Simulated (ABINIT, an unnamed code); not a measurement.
# Au (Gold): phonons and their coupling to the electrons

How strong is the electron-phonon coupling in Au (Gold)?

Method: DFT PBE, scalar-relativistic, plane waves, PseudoDojo norm-conserving pseudopotentials, in ABINIT 10.8.3.

Report form: the programs' logs are mostly left out.

The database entry behind the starting cell differs from later determinations by our own check (0.1 to 0.3 % short, probably kX units), so it need not match the best structure at ambient conditions.

## (1) Set-up

The structure is cubic, space group Fm-3m (No. 225). The conventional cell has a = 4.070 Å, b = 4.070 Å, c = 4.070 Å, α = 90.00°, β = 90.00°, γ = 90.00°. Au has 12 Au at 2.88 Å nearest.

As a file:

```cif
data_structure
_symmetry_space_group_name_H-M 'P 1'
_symmetry_Int_Tables_number 1
_cell_length_a 2.8779
_cell_length_b 2.8779
_cell_length_c 2.8779
_cell_angle_alpha 60.000
_cell_angle_beta 60.000
_cell_angle_gamma 60.000
_cell_volume 16.85
loop_
_atom_site_label
_atom_site_type_symbol
_atom_site_fract_x
_atom_site_fract_y
_atom_site_fract_z
_atom_site_occupancy
Au1 Au 0.00000 0.00000 0.00000 1
```

## (2) A probe with smearing

A first run with smearing and empty bands tells whether the crystal has a gap, which decides between fixed occupations and smearing later on.

File probe.abi:

```
# ground state
tolvrs 1.0d-08
prtden 1
prtwf 1

# basis, mesh and filling
ecut 32.0
ngkpt 8 8 8
nshiftk 1
shiftk 0.0 0.0 0.0
istwfk *1
occopt 7
tsmear 0.005
nband 16
nstep 100
diemac 9.0
prtebands 0
prtgsr 0

# cell and atoms
acell 5.4384893 5.4384893 5.4384893
rprim 
    0.0 0.7071067812 0.7071067812
    0.7071067812 0.0 0.7071067812
    0.7071067812 0.7071067812 0.0
ntypat 1
znucl 79
natom 1
typat 1
xred 
    0.0 0.0 0.0
pp_dirpath "./pseudo"
pseudos "Au.upf"
```

The run is started by

```console
OMP_NUM_THREADS=1 mpirun -n 16 abinit probe.abi > probe.log
```

Wall time 2.6 s (16 MPI ranks of Arm Neoverse V1, shared host).

Numbers from this step:

```yaml
volume_per_atom: 16.85 Å³
pressure: 9.697 GPa
gap_on_the_k_mesh: 0 eV
```

No gap opens on this mesh, so smearing is kept; the printed pressure holds the stress of the finite basis too.

## (3) Relaxing the cell and atoms

The harmonic expansion needs vanishing forces, and a free crystal bears no stress, so cell and atoms are brought to rest. Stress is more sensitive to the basis than forces are: the last 3 Ha under the cutoff are smoothed with ecutsm, and the cutoff is raised above that of the later runs.

File relax.abi:

```
# relaxation
ionmov 2
optcell 2
dilatmx 1.08
ntime 40
tolmxf 1.0d-05
tolvrs 1.0d-14
prtwf 0
prtden 0
chksymtnons 0

# basis, mesh and filling
ecut 40.0
ecutsm 3.0
ngkpt 16 16 16
nshiftk 1
shiftk 0.0 0.0 0.0
istwfk *1
occopt 7
tsmear 0.01
nband 16
nstep 100
diemac 1000000.0
prtebands 0
prtgsr 0

# cell and atoms
acell 5.4384893 5.4384893 5.4384893
rprim 
    0.0 0.7071067812 0.7071067812
    0.7071067812 0.0 0.7071067812
    0.7071067812 0.7071067812 0.0
ntypat 1
znucl 79
natom 1
typat 1
xred 
    0.0 0.0 0.0
pp_dirpath "./pseudo"
pseudos "Au.upf"
```

The run is started by

```console
OMP_NUM_THREADS=1 mpirun -n 16 abinit relax.abi > relax.log
```

The job ended after 48 s (16 MPI ranks; 13 min of CPU time).

Step by step:

| step | energy less that of the first step (eV) | largest force (eV/Å) | volume (Å³) |
| --- | --- | --- | --- |
| 1 | 0.0000 | 0.0000 | 16.85 |
| 2 | -0.0250 | 0.0000 | 17.40 |
| 3 | -0.0322 | 0.0000 | 17.86 |
| 4 | -0.0323 | 0.0000 | 17.92 |
| 5 | -0.0323 | 0.0000 | 17.92 |

| conventional cell, symmetrised | before | after | change |
| --- | --- | --- | --- |
| a (Å) | 4.070 | 4.154 | +2.1 % |
| b (Å) | 4.070 | 4.154 | +2.1 % |
| c (Å) | 4.070 | 4.154 | +2.1 % |
| volume (Å³/atom) | 16.85 | 17.92 | +6.3 % |

Final coordinates:

```xyz
1
Lattice="0.0000 2.0771 2.0771 2.0771 0.0000 2.0771 2.0771 2.0771 0.0000" Properties=species:S:1:pos:R:3 pbc="T T T"
Au    0.0000    0.0000    0.0000
```

This step gave:

- volume per atom: 17.92 Å³
- pressure: 2.40e-4 GPa

The volume changes by +6.3 % in this run and stands +6.3 % from the first cell.

## (4) Self-consistent run for the response

First-order wavefunctions inherit every error of the ground state, hence the very tight tolvrs. Smearing stays on, as the first look found no gap above 0.3 eV.

File gs.abi:

```
# ground state
tolvrs 1.0d-16
prtden 1
prtwf 1

# basis, mesh and filling
ecut 32.0
ngkpt 16 16 16
nshiftk 1
shiftk 0.0 0.0 0.0
istwfk *1
occopt 7
tsmear 0.01
nband 16
nstep 100
diemac 1000000.0
prtebands 0
prtgsr 0

# cell and atoms
acell 5.550999284 5.550999284 5.550999284
rprim 
    0.0 0.7071067812 0.7071067812
    0.7071067812 0.0 0.7071067812
    0.7071067812 0.7071067812 0.0
ntypat 1
znucl 79
natom 1
typat 1
xred 
    0.0 0.0 0.0
pp_dirpath "./pseudo"
pseudos "Au.upf"
```

The run is started by

```console
OMP_NUM_THREADS=1 mpirun -n 16 abinit gs.abi > gs.log
```

Elapsed: 8.3 s, on 16 MPI ranks.

Read from the output:

| Property | Result |
| --- | --- |
| pressure | -1.567 GPa |

The cell stands at -1.6 GPa: the relaxation ran with a smoothed and higher cutoff, and the difference is a stress of the finite basis.

## (5) Linear response at Γ

At q = 0 one unit cell holds all displacements. The response is solved for single atoms along the cell's directions, and symmetry skips those that follow from others. The crystal is treated as a metal, which screens a static field, so no field response is asked.

File dfpt_gamma.abi:

```

# common to the responses
getwfk_filepath "gso_WFK"
kptopt 2
nqpt 1
qpt 0.0 0.0 0.0
asr 0
chneut 0

# displacements
rfphon 1
rfatpol 1 1
rfdir 1 1 1
tolvrs 1.0d-10
prtwf 0
prtpot 1

# basis, mesh and filling
ecut 32.0
ngkpt 16 16 16
nshiftk 1
shiftk 0.0 0.0 0.0
istwfk *1
occopt 7
tsmear 0.01
nband 16
nstep 100
diemac 1000000.0
prtebands 0
prtgsr 0

# cell and atoms
acell 5.550999284 5.550999284 5.550999284
rprim 
    0.0 0.7071067812 0.7071067812
    0.7071067812 0.0 0.7071067812
    0.7071067812 0.7071067812 0.0
ntypat 1
znucl 79
natom 1
typat 1
xred 
    0.0 0.0 0.0
pp_dirpath "./pseudo"
pseudos "Au.upf"
```

The run is started by

```console
OMP_NUM_THREADS=1 mpirun -n 16 abinit dfpt_gamma.abi > dfpt_gamma.log
```

It took 25 s on 16 MPI ranks; 6.7 min of CPU time.

With one atom there are acoustic modes alone, which should vanish; they come out at 0.62 cm⁻¹ in size, the error that the sum rule removes later.

## (6) Linear response on the mesh

Linear response treats each wavevector of the 4×4×4 mesh in the unit cell; the first-order potentials are kept for the electron-phonon matrix elements.

File dfpt_q.abi:

```
ndtset 7

# wavevectors
qpt1 0.25 0.0 0.0
qpt2 0.5 0.0 0.0
qpt3 0.25 0.25 0.0
qpt4 0.5 0.25 0.0
qpt5 -0.25 0.25 0.0
qpt6 0.5 0.5 0.0
qpt7 -0.25 0.5 0.25

# displacements
getwfk_filepath "gso_WFK"
getwfq_filepath "gso_WFK"
kptopt 3
nqpt 1
rfphon 1
rfatpol 1 1
rfdir 1 1 1
tolvrs 1.0d-10
prtwf 0
prtpot 1

# basis, mesh and filling
ecut 32.0
ngkpt 16 16 16
nshiftk 1
shiftk 0.0 0.0 0.0
istwfk *1
occopt 7
tsmear 0.01
nband 16
nstep 100
diemac 1000000.0
prtebands 0
prtgsr 0

# cell and atoms
acell 5.550999284 5.550999284 5.550999284
rprim 
    0.0 0.7071067812 0.7071067812
    0.7071067812 0.0 0.7071067812
    0.7071067812 0.7071067812 0.0
ntypat 1
znucl 79
natom 1
typat 1
xred 
    0.0 0.0 0.0
pp_dirpath "./pseudo"
pseudos "Au.upf"
```

The run is started by

```console
OMP_NUM_THREADS=1 mpirun -n 16 abinit dfpt_q.abi > dfpt_q.log
```

Elapsed: 31 min, on 16 MPI ranks; 8.3 h of CPU time.

This step gave:

```yaml
lowest_mode_on_the_q_mesh_acoustic_ones_at_the_zone_centre_apart: 33.91 cm⁻¹
```

Frequencies (cm⁻¹) before the sum rule at the irreducible wavevectors but Γ, which is solved apart; negative means imaginary. Frequencies by wavevector:

| q (fractions) | star | mode 1 | mode 2 | mode 3 |
| --- | --- | --- | --- | --- |
| 0.25 0 0 | 8 | 33.91 | 33.91 | 94.94 |
| 0.5 0 0 | 4 | 53.85 | 53.85 | 138.2 |
| 0.25 0.25 0 | 6 | 49.24 | 49.24 | 99.54 |
| 0.5 0.25 0 | 24 | 63.56 | 77.16 | 124.2 |
| -0.25 0.25 0 | 12 | 49.77 | 76.72 | 116.2 |
| 0.5 0.5 0 | 3 | 76.98 | 76.98 | 134.3 |
| -0.25 0.5 0.25 | 6 | 74.01 | 105.1 | 105.1 |

## (7) Interpolated phonon bands

anaddb transforms the dynamical matrices to force constants and back along the path; points of the mesh come back as solved, but for the sum rule and, in polar crystals, the LO-TO term at Γ; the rest is interpolation.

File anaddb.abi:

```
ddb_filepath "all_DDB"
output_file "anaddb.abo"
outdata_prefix "anaddb"
ifcflag 1
ngqpt 4 4 4
nqshft 1
q1shft 0.0 0.0 0.0
asr 1
chneut 0
dipdip 0
dipquad 0
quadquad 0
enunit 0
eivec 0
nph1l 62
qph1l 
    0.0 0.0 0.0 1.0
    0.05 0.0 0.05 1.0
    0.1 0.0 0.1 1.0
    0.15 0.0 0.15 1.0
    0.2 0.0 0.2 1.0
    0.25 0.0 0.25 1.0
    0.3 0.0 0.3 1.0
    0.35 0.0 0.35 1.0
    0.4 0.0 0.4 1.0
    0.45 0.0 0.45 1.0
    0.5 0.0 0.5 1.0
    0.5125 0.025 0.5125 1.0
    0.525 0.05 0.525 1.0
    0.5375 0.075 0.5375 1.0
    0.55 0.1 0.55 1.0
    0.5625 0.125 0.5625 1.0
    0.575 0.15 0.575 1.0
    0.5875 0.175 0.5875 1.0
    0.6 0.2 0.6 1.0
    0.6125 0.225 0.6125 1.0
    0.625 0.25 0.625 1.0
    0.375 0.375 0.75 1.0
    0.3375 0.3375 0.675 1.0
    0.3 0.3 0.6 1.0
    0.2625 0.2625 0.525 1.0
    0.225 0.225 0.45 1.0
    0.1875 0.1875 0.375 1.0
    0.15 0.15 0.3 1.0
    0.1125 0.1125 0.225 1.0
    0.075 0.075 0.15 1.0
    0.0375 0.0375 0.075 1.0
    0.0 0.0 0.0 1.0
    0.05 0.05 0.05 1.0
    0.1 0.1 0.1 1.0
    0.15 0.15 0.15 1.0
    0.2 0.2 0.2 1.0
    0.25 0.25 0.25 1.0
    0.3 0.3 0.3 1.0
    0.35 0.35 0.35 1.0
    0.4 0.4 0.4 1.0
    0.45 0.45 0.45 1.0
    0.5 0.5 0.5 1.0
    0.5 0.475 0.525 1.0
    0.5 0.45 0.55 1.0
    0.5 0.425 0.575 1.0
    0.5 0.4 0.6 1.0
    0.5 0.375 0.625 1.0
    0.5 0.35 0.65 1.0
    0.5 0.325 0.675 1.0
    0.5 0.3 0.7 1.0
    0.5 0.275 0.725 1.0
    0.5 0.25 0.75 1.0
    0.5 0.225 0.725 1.0
    0.5 0.2 0.7 1.0
    0.5 0.175 0.675 1.0
    0.5 0.15 0.65 1.0
    0.5 0.125 0.625 1.0
    0.5 0.1 0.6 1.0
    0.5 0.075 0.575 1.0
    0.5 0.05 0.55 1.0
    0.5 0.025 0.525 1.0
    0.5 0.0 0.5 1.0
```

File mrgddb.in:

```
all_DDB
merged
8
dfpt_gammao_DDB
dfpt_qo_DS1_DDB
dfpt_qo_DS2_DDB
dfpt_qo_DS3_DDB
dfpt_qo_DS4_DDB
dfpt_qo_DS5_DDB
dfpt_qo_DS6_DDB
dfpt_qo_DS7_DDB
```

The run is started by

```console
mrgddb < mrgddb.in > mrgddb.log
OMP_NUM_THREADS=1 anaddb anaddb.abi > anaddb.log
```

Run time: 0.52 s. Hardware: 1 thread.

Read from the output:

```yaml
lowest_frequency_on_the_path: 0 cm⁻¹
```

Anaddb. Phonon branches along the path, in cm⁻¹:

| point | branch 1 | branch 2 | branch 3 |
| --- | --- | --- | --- |
| Γ | 0 | 0 | 0 |
| halfway | 49 | 49 | 100 |
| X | 77 | 77 | 134 |
| halfway | 75 | 82 | 130 |
| U | 68 | 96 | 117 |
| jump to K | 68 | 96 | 117 |
| halfway | 38 | 55 | 105 |
| Γ | 0 | 0 | 0 |
| halfway | 34 | 34 | 95 |
| L | 54 | 54 | 138 |
| halfway | 60 | 80 | 125 |
| W | 74 | 105 | 105 |
| halfway | 75 | 85 | 126 |
| X | 77 | 77 | 134 |

All branches are real along the path.

## (8) Density of states

Sums over the zone need many more wavevectors than were solved, so the interpolation is sampled on a dense mesh.

File anaddb.abi:

```
ddb_filepath "all_DDB"
output_file "anaddb.abo"
outdata_prefix "anaddb"
ifcflag 1
ngqpt 4 4 4
nqshft 1
q1shft 0.0 0.0 0.0
asr 1
chneut 0
dipdip 0
dipquad 0
quadquad 0
prtdos 2
ng2qpt 19 19 19
dosdeltae 4.5563e-06
ntemper 11
temperinc 100.0
tempermin 0.0
```

The run is started by

```console
OMP_NUM_THREADS=1 anaddb anaddb.abi > anaddb.log
```

It took 0.62 s on 1 thread.

This step gave:

```
share of modes beyond 3i cm⁻¹ on the dense interpolated mesh : 0
zero-point energy per atom                                   : 14.87 meV
heat capacity at 300 K                                       : 24.60 J/(mol atoms K)
vibrational entropy at 300 K                                 : 51.07 J/(mol atoms K)
```

Tetrahedra. The phonon density of states by wavenumber; read off at these points:

| wavenumber (cm⁻¹) | phonon density of states (1/cm⁻¹/cell) |
| --- | --- |
| 0.0 | 0 |
| 5.0 | 1.2e-4 |
| 10.0 | 0.00102 |
| 15.0 | 0.00251 |
| 20.0 | 0.00399 |
| 25.0 | 0.00628 |
| 30.0 | 0.00916 |
| 35.0 | 0.0124 |
| 40.0 | 0.0164 |
| 45.0 | 0.0223 |
| 50.0 | 0.0316 |
| 54.0 | 0.0545 |
| 55.0 | 0.0526 |
| 60.0 | 0.0495 |
| 65.0 | 0.0470 |
| 70.0 | 0.0446 |
| 75.0 | 0.0323 |
| 80.0 | 0.0235 |
| 85.0 | 0.0214 |
| 90.0 | 0.0196 |
| 95.0 | 0.0170 |
| 100.0 | 0.0131 |
| 105.0 | 0.00651 |
| 110.0 | 0.0152 |
| 115.0 | 0.0321 |
| 120.0 | 0.0509 |
| 123.0 | 0.0548 |
| 125.0 | 0.0383 |
| 130.0 | 0.0189 |
| 135.0 | 0.00633 |
| 140.0 | 0 |

Harmonic thermodynamic functions per atom, summed over the density of states scaled to three modes an atom; melting is ignored. Thermodynamic functions:

| T (K) | F_vib (meV/atom) | S (J/mol-atom/K) | C_V (J/mol-atom/K) |
| --- | --- | --- | --- |
| 0 | 14.87 | 0 | 0 |
| 50 | 12.76 | 11.39 | 16.3 |
| 100 | 3.1 | 24.99 | 22.12 |
| 200 | -32.03 | 41.17 | 24.18 |
| 300 | -80.17 | 51.07 | 24.6 |
| 400 | -136.9 | 58.17 | 24.75 |
| 500 | -200.2 | 63.7 | 24.82 |
| 600 | -268.7 | 68.23 | 24.86 |
| 700 | -341.4 | 72.07 | 24.88 |
| 800 | -417.9 | 75.39 | 24.89 |
| 900 | -497.6 | 78.32 | 24.91 |
| 1000 | -580.1 | 80.95 | 24.91 |

At 300 K the heat capacity has reached 99 % of the Dulong-Petit value.

## (9) Levels on a dense mesh

The coupling is a sum over pairs of states at the Fermi level and needs a much denser mesh than the density does.

File nscf.abi:

```
# bands on a dense mesh
iscf -2
getden_filepath "gso_DEN"
tolwfr 1.0d-16
nbdbuf 2
prtwf 1

# basis, mesh and filling
ecut 32.0
ngkpt 32 32 32
nshiftk 1
shiftk 0.0 0.0 0.0
istwfk *1
occopt 7
tsmear 0.01
nband 16
nstep 100
diemac 1000000.0
prtebands 0
prtgsr 0

# cell and atoms
acell 5.550999284 5.550999284 5.550999284
rprim 
    0.0 0.7071067812 0.7071067812
    0.7071067812 0.0 0.7071067812
    0.7071067812 0.7071067812 0.0
ntypat 1
znucl 79
natom 1
typat 1
xred 
    0.0 0.0 0.0
pp_dirpath "./pseudo"
pseudos "Au.upf"
```

The run is started by

```console
OMP_NUM_THREADS=1 mpirun -n 16 abinit nscf.abi > nscf.log
```

Wall time 24 s (16 MPI ranks); 6.5 min of CPU time.

## (10) Electron-phonon sums

The double-delta sum over the Fermi surface is done by tetrahedra, which need no width.

File eph.abi:

```
# electron-phonon driver
optdriver 7
eph_task 1
getwfk_filepath "nscfo_WFK"
getddb_filepath "all_DDB"
getdvdb_filepath "all_DVDB"
ddb_ngqpt 4 4 4
eph_intmeth 2
eph_fsewin 0.15
symdynmat 0
dipdip 0
dipquad 0
quadquad 0
ph_ngqpt 12 12 12
ph_nqshift 1
ph_qshift 0.0 0.0 0.0
ph_intmeth 1
ph_smear 3.0 meV
ph_ndivsm 8
ph_nqpath 3
ph_qpath 
    0.0 0.0 0.0
    0.5 0.0 0.5
    0.625 0.25 0.625
prtphdos 0

# basis, mesh and filling
ecut 32.0
ngkpt 32 32 32
nshiftk 1
shiftk 0.0 0.0 0.0
istwfk *1
occopt 7
tsmear 0.01
nband 16
nstep 100
diemac 1000000.0
prtebands 0
prtgsr 0

# cell and atoms
acell 5.550999284 5.550999284 5.550999284
rprim 
    0.0 0.7071067812 0.7071067812
    0.7071067812 0.0 0.7071067812
    0.7071067812 0.7071067812 0.0
ntypat 1
znucl 79
natom 1
typat 1
xred 
    0.0 0.0 0.0
pp_dirpath "./pseudo"
pseudos "Au.upf"
```

The run is started by

```console
mrgdv merge all_DVDB dfpt_gammao_POT1 dfpt_qo_DS1_POT1 dfpt_qo_DS1_POT2 dfpt_qo_DS2_POT1 dfpt_qo_DS2_POT2 dfpt_qo_DS3_POT1 dfpt_qo_DS4_POT1 dfpt_qo_DS4_POT2 dfpt_qo_DS4_POT3 dfpt_qo_DS5_POT1 dfpt_qo_DS5_POT3 dfpt_qo_DS6_POT1 dfpt_qo_DS7_POT1 dfpt_qo_DS7_POT2
OMP_NUM_THREADS=1 mpirun -n 16 abinit eph.abi > eph.log
```

It took 47 s on 16 MPI ranks.

Numbers from this step:

| Item | Value |
| --- | --- |
| electron-phonon coupling constant | 0.1902 |
| density of states at the Fermi level | 0.2936 states/eV/cell |
| logarithmic mean frequency weighted by the coupling | 111.9 K |

Couplings of single modes at the solved wavevectors; frequencies and widths converted from Hartree. Mode couplings:

| q (fractions) | mode | frequency (cm⁻¹) | lambda | linewidth (GHz) |
| --- | --- | --- | --- | --- |
| 0.25 0 0 | 1 | 33.9 | 0.0513 | 0.2 |
| 0.25 0 0 | 2 | 33.9 | 0.0513 | 0.2 |
| 0.25 0 0 | 3 | 94.9 | 0.0488 | 1.51 |
| 0.5 0 0 | 1 | 53.8 | 0.0305 | 0.3 |
| 0.5 0 0 | 2 | 53.8 | 0.0305 | 0.3 |
| 0.5 0 0 | 3 | 138.2 | 0.0296 | 1.94 |
| 0.25 0.25 0 | 1 | 49.2 | 0.0296 | 0.25 |
| 0.25 0.25 0 | 2 | 49.2 | 0.0296 | 0.25 |
| 0.25 0.25 0 | 3 | 99.5 | 0.252 | 8.56 |
| 0.5 0.25 0 | 1 | 63.6 | 0.074 | 1.03 |
| 0.5 0.25 0 | 2 | 77.2 | 0.1071 | 2.19 |
| 0.5 0.25 0 | 3 | 124.2 | 0.027 | 1.43 |
| -0.25 0.25 0 | 1 | 49.8 | 4.00e-4 | 0 |
| -0.25 0.25 0 | 2 | 76.7 | 0.0924 | 1.86 |
| -0.25 0.25 0 | 3 | 116.2 | 0.0496 | 2.3 |
| 0.5 0.5 0 | 1 | 77 | 0.0068 | 0.14 |
| 0.5 0.5 0 | 2 | 77 | 0.0068 | 0.14 |
| 0.5 0.5 0 | 3 | 134.3 | 0.0452 | 2.8 |
| -0.25 0.5 0.25 | 1 | 74 | 0.1708 | 3.21 |
| -0.25 0.5 0.25 | 2 | 105.1 | 0.069 | 2.61 |
| -0.25 0.5 0.25 | 3 | 105.1 | 0.069 | 2.61 |

ω_log is not in the output file: it is worked out here from the mode couplings with the weights of the stars. The run also writes an interpolated α²F; it is smeared by 3 meV, which distorts soft spectra, and is not used here.

λ sums to 0.19 on the q mesh, where the acoustic modes at Γ count as zero; the strongest single coupling, 0.25, is that of mode 3 at q = (0.25 0.25 0) (the Gaussian sums give totals of 0.16 and 0.19), a spike that the Gaussian sums don't show.

## (11) Electron-phonon sums

The same sum with Gaussians of 0.14 eV shows how far λ hangs on the way of summing.

Edit eph.abi of step 10 so:

```diff
@@ -7,3 +7,4 @@
 ddb_ngqpt 4 4 4
-eph_intmeth 2
+eph_intmeth 1
+eph_fsmear 0.005
 eph_fsewin 0.15
```

The run is started by

```console
OMP_NUM_THREADS=1 mpirun -n 16 abinit eph.abi > eph.log
```

Wall time 3 min (16 MPI ranks); 48 min of CPU time.

Read from the output:

```yaml
electron_phonon_coupling_constant: 0.1605
logarithmic_mean_frequency_weighted_by_the_coupling: 104.8 K
```

Couplings of single modes at the solved wavevectors; frequencies and widths converted from Hartree. Mode couplings:

| q (fractions) | mode | frequency (cm⁻¹) | lambda | linewidth (GHz) |
| --- | --- | --- | --- | --- |
| 0.25 0 0 | 1 | 33.9 | 0.0551 | 0.22 |
| 0.25 0 0 | 2 | 33.9 | 0.0551 | 0.22 |
| 0.25 0 0 | 3 | 94.9 | 0.0404 | 1.25 |
| 0.5 0 0 | 1 | 53.8 | 0.0289 | 0.29 |
| 0.5 0 0 | 2 | 53.8 | 0.0289 | 0.29 |
| 0.5 0 0 | 3 | 138.2 | 0.0152 | 1 |
| 0.25 0.25 0 | 1 | 49.2 | 0.037 | 0.31 |
| 0.25 0.25 0 | 2 | 49.2 | 0.037 | 0.31 |
| 0.25 0.25 0 | 3 | 99.5 | 0.057 | 1.94 |
| 0.5 0.25 0 | 1 | 63.6 | 0.0644 | 0.89 |
| 0.5 0.25 0 | 2 | 77.2 | 0.0985 | 2.01 |
| 0.5 0.25 0 | 3 | 124.2 | 0.0215 | 1.14 |
| -0.25 0.25 0 | 1 | 49.8 | 0.0354 | 0.3 |
| -0.25 0.25 0 | 2 | 76.7 | 0.0694 | 1.4 |
| -0.25 0.25 0 | 3 | 116.2 | 0.0473 | 2.19 |
| 0.5 0.5 0 | 1 | 77 | 0.0257 | 0.52 |
| 0.5 0.5 0 | 2 | 77 | 0.0257 | 0.52 |
| 0.5 0.5 0 | 3 | 134.3 | 0.0375 | 2.32 |
| -0.25 0.5 0.25 | 1 | 74 | 0.1338 | 2.51 |
| -0.25 0.5 0.25 | 2 | 105.1 | 0.0557 | 2.11 |
| -0.25 0.5 0.25 | 3 | 105.1 | 0.0557 | 2.11 |

ω_log is not in the output file: it is worked out here from the mode couplings with the weights of the stars. The run also writes an interpolated α²F; it is smeared by 3 meV, which distorts soft spectra, and is not used here.

λ sums to 0.16 on the q mesh, where the acoustic modes at Γ count as zero, against 0.19 by tetrahedra; the strongest single coupling, 0.13, is that of mode 1 at q = (-0.25 0.5 0.25).

## (12) Electron-phonon sums

The same sum with Gaussians of 0.27 eV shows how far λ hangs on the way of summing.

Edit eph.abi of step 11 so:

```diff
@@ -8,3 +8,3 @@
 eph_intmeth 1
-eph_fsmear 0.005
+eph_fsmear 0.01
 eph_fsewin 0.15
```

Run time: 3 min. Hardware: 16 MPI ranks; 47 min of CPU time.

Numbers from this step:

```yaml
electron_phonon_coupling_constant: 0.192
logarithmic_mean_frequency_weighted_by_the_coupling: 104.5 K
```

[end of part 1 of 2]

[Host names and launcher messages were left out of these logs when they were recorded.]

[Logs are printed without paths, hosts, clocks, repeated set-up lines and the standing remarks that a program may print on its own settings, such as how far it seeks lower states.]

[Hosts, paths, dates, database ids (printed as entryN), source tags and the programs' standing remarks are cut or masked in the printed files.]
